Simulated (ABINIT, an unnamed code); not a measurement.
# Rb3Sb (Fm-3m): one start, several treatments of the self-energy, part 2 of 2

How much does the gap of Rb3Sb (Fm-3m) depend on the approximation to the self-energy?

ABINIT 10.8.3; LDA and many-body steps on it, plane waves. Known limits of the many-body steps: not at the basis limit; exchange with frozen shells missing; screening runs away on this mesh; no spin-orbit coupling; coarse k mesh.

So far. Step 5 (G0W0, Engel-Farid plasmon pole): Against G0W0 in ABINIT (2×2×2 mesh, 136 bands, screening to 114.3 eV, Godby-Needs plasmon pole), the gap moves by +0.005 eV. Step 6 (G0W0, Hybertsen-Louie plasmon pole): Against G0W0 in ABINIT (2×2×2 mesh, 136 bands, screening to 114.3 eV, Godby-Needs plasmon pole), the gap moves by −0.039 eV.

## 7. One-shot COHSEX

This step: one-shot COHSEX on LDA, plane waves, norm-conserving pseudopotentials.

Input file run.abi:

```
acell 3*1.0 Angstrom
rprim 
  0.000000000000 4.431586290100 4.431586290100
  4.431586290100 0.000000000000 4.431586290100
  4.431586290100 4.431586290100 0.000000000000
ntypat 2
znucl 37 51
natom 4
typat 1 1 1 2
xred 
  0.000000000000 0.000000000000 0.000000000000
  0.750000000000 0.750000000000 0.750000000000
  0.250000000000 0.250000000000 0.250000000000
  0.500000000000 0.500000000000 0.500000000000
pp_dirpath "pseudos"
pseudos "Rb.upf, Sb.upf"
ecut 36
ngkpt 2 2 2
nshiftk 1
shiftk 0 0 0
kptopt 1
chksymbreak 0
istwfk *1
occopt 1
irdwfk 1
optdriver 4
nband 136
gwcalctyp 7
ecutsigx 36
symsigma 1
nkptgw 2
kptgw 
  0.5000000000 0.5000000000 0.0000000000
  0.0000000000 0.0000000000 0.0000000000
bdgw 
  20 23
  19 24
ecuteps 4.2
irdscr 1
indata_prefix "in"
outdata_prefix "out"
tmpdata_prefix "tmp"
```

Command:

```
$ OMP_NUM_THREADS=1 mpirun -n 4 abinit run.abi > log
```

Numbers of over 12 decimals in the logs are rounded to 6 here.

What it wrote:

```text
.Version 10.8.3 of ABINIT. v10.8.2 released Aug 2026.

 Symmetries : space group Fm -3 m (#225); Bravais cF (face-center cubic)
[... echo of the input left out ...]
== DATASET  1 ==================================================================
-   mpi_nproc: 4, omp_nthreads: 1 (-1 if OMP is not activated)

--- !DatasetInfo
iteration_state: {dtset: 1, }
dimensions: {natom: 4, nkpt: 3, mband: 136, nsppol: 1, nspinor: 1, nspden: 1, mpw: 12150, }
cutoff_energies: {ecut:  36.0, pawecutdg:  -1.0, }
[...]
Band     E0 <VxcDFT>   SigX SigC(E0)      Z dSigC/dE  Sig(E)    E-E0       E
[...]
23   4.071  -7.505  -3.289  -4.557   1.000   0.000  -7.846  -0.340   3.731
       24   4.071  -7.505  -3.289  -4.557   1.000   0.000  -7.846  -0.340   3.731

== END DATASET(S) ==============================================================
================================================================================

 -outvars: echo values of variables after computation  --------
           etotal      0.0000000000E+00
            nband         136
             nkpt           3
          spgroup         225
 [... the other variables as echoed above ...]

 Calculation completed.
```

Numbers from this step:

```
quasiparticle gap on the points computed              : 1.691 eV
starting gap on the mesh                              : 0.2740 eV
k of the valence top                                  : 0.5, 0.5, 0
k of the conduction bottom                            : 0, 0, 0
least direct quasiparticle gap on the computed points : 1.805 eV
```

Against G0W0 in ABINIT (2×2×2 mesh, 136 bands, screening to 114.3 eV, Godby-Needs plasmon pole), the gap moves by +0.573 eV.

## 8. One-shot Hartree-Fock

This step: one-shot Hartree-Fock on LDA, plane waves, norm-conserving pseudopotentials.

Edit run.abi of step 7 so:

```diff
@@ -26,4 +26,4 @@
 optdriver 4
-nband 136
-gwcalctyp 7
+nband 25
+gwcalctyp 5
 ecutsigx 36
@@ -37,4 +37,3 @@
   19 24
-ecuteps 4.2
-irdscr 1
+ixc_sigma 40
 indata_prefix "in"
```

What it wrote:

```text
.Version 10.8.3 of ABINIT. v10.8.2 released Aug 2026.

 Symmetries : space group Fm -3 m (#225); Bravais cF (face-center cubic)
[... echo of the input left out ...]
== DATASET  1 ==================================================================
-   mpi_nproc: 4, omp_nthreads: 1 (-1 if OMP is not activated)

--- !DatasetInfo
iteration_state: {dtset: 1, }
dimensions: {natom: 4, nkpt: 3, mband: 25, nsppol: 1, nspinor: 1, nspden: 1, mpw: 12150, }
cutoff_energies: {ecut:  36.0, pawecutdg:  -1.0, }
[...]
Band     E0 <VxcDFT>   SigX SigC(E0)      Z dSigC/dE  Sig(E)    E-E0       E
[...]
23   4.071  -7.505  -3.289   0.000   1.000   0.000  -3.289   4.217   8.288
       24   4.071  -7.505  -3.289   0.000   1.000   0.000  -3.289   4.217   8.288

== END DATASET(S) ==============================================================
================================================================================

 -outvars: echo values of variables after computation  --------
           etotal      0.0000000000E+00
            nband          25
             nkpt           3
          spgroup         225
 [... the other variables as echoed above ...]

 Calculation completed.
```

This step gave:

```
quasiparticle gap on the points computed              : 6.058 eV
starting gap on the mesh                              : 0.2740 eV
k of the valence top                                  : 0.5, 0.5, 0
k of the conduction bottom                            : 0, 0, 0
least direct quasiparticle gap on the computed points : 6.138 eV
```

Against G0W0 in ABINIT (2×2×2 mesh, 136 bands, screening to 114.3 eV, Godby-Needs plasmon pole), the gap moves by +4.940 eV.

## 9. The runs together

| run | mesh | bands | screening cutoff (eV) | DFT gap (eV) | gap on the mesh (eV) | direct (eV) | ε∞ used |
| --- | --- | --- | --- | --- | --- | --- | --- |
| G0W0, Godby-Needs plasmon pole | 2×2×2 | 136 | 114.3 | 0.274 | 1.118 | 1.252 | 135.56 |
| G0W0, Engel-Farid plasmon pole | 2×2×2 | 136 | 114.3 | 0.274 | 1.123 | 1.256 | 135.56 |
| G0W0, Hybertsen-Louie plasmon pole | 2×2×2 | 136 | 114.3 | 0.274 | 1.079 | 1.223 | 135.56 |
| one-shot COHSEX | 2×2×2 | 136 | 114.3 | 0.274 | 1.691 | 1.805 | 135.56 |
| one-shot Hartree-Fock | 2×2×2 | - | - | 0.274 | 6.058 | 6.138 | - |

## 10. Outcome

```
G0W0, Godby-Needs plasmon pole     : 1.118 eV
G0W0, Engel-Farid plasmon pole     : 1.123 eV
G0W0, Hybertsen-Louie plasmon pole : 1.079 eV
one-shot COHSEX                    : 1.691 eV
one-shot Hartree-Fock              : 6.058 eV
known limits                       : not at the basis limit; exchange with frozen shells missing; screening runs away on this mesh; no spin-orbit coupling; coarse k mesh
```

**Reading.** G0W0, Engel-Farid plasmon pole: +0.005 eV against G0W0, Godby-Needs plasmon pole. G0W0, Hybertsen-Louie plasmon pole: −0.039 eV against G0W0, Godby-Needs plasmon pole. One-shot COHSEX: +0.573 eV against G0W0, Godby-Needs plasmon pole. One-shot Hartree-Fock: +4.940 eV against G0W0, Godby-Needs plasmon pole. Bare exchange alone opens the gap to 6.06 eV; against G0W0, correlation takes back 4.94 eV. Static COHSEX lies above G0W0: it lacks the factor Z and overstates the Coulomb hole of the filled states. Bands and cutoff are finite, so the gap is not at the basis limit. The miss can reach some tenths of an eV and take either sign; the mesh is an error of its own. In the G0W0 runs levels were corrected at 2 k points alone, so a gap called «on the mesh» is the least over those, and an edge elsewhere would be missed. The 2×2×2 mesh is coarse for this cell, which bears on the long-range parts of exchange and screening. The norm-conserving file of at least one element keeps a d shell over frozen s and p shells of the same row. Exchange with those shells is missing from the self-energy, an error of 0.3 to 0.9 eV in cases checked, whose sign depends on which edge lies on those atoms. For the LDA start: On this mesh the RPA ε∞ passes 90, more than nearly any semiconductor shows; a coarse mesh does this where one point with a narrow direct gap carries much weight. The screening is then too strong, and the G0W0 gap should not be taken as the material's. The many-body steps are scalar-relativistic: spin-orbit coupling is not in them.

[Paths, hosts, dates, memory and timing lines, banners, echoed tables and standing remarks are left out of the program output.]

[Logs are printed without paths, hosts, clocks, repeated set-up lines and the standing remarks that a program may print on its own settings, such as how far it seeks lower states.]

[Runs of the session that timed out or met a known fault of the program may be left out.]

[Hosts, paths, dates, database ids (printed as entryN), source tags and the programs' standing remarks are cut or masked in the printed files.]

[G0W0 gaps are taken among the corrected bands and points alone; a level outside them can change the order at an edge.]

[Where the unnamed code stands beside ABINIT at settings called matched, ABINIT's density can come from a denser mesh and the files from another edition; pairs whose starting gaps differed by over 0.03 eV were left out, so agreement reads better than it is.]
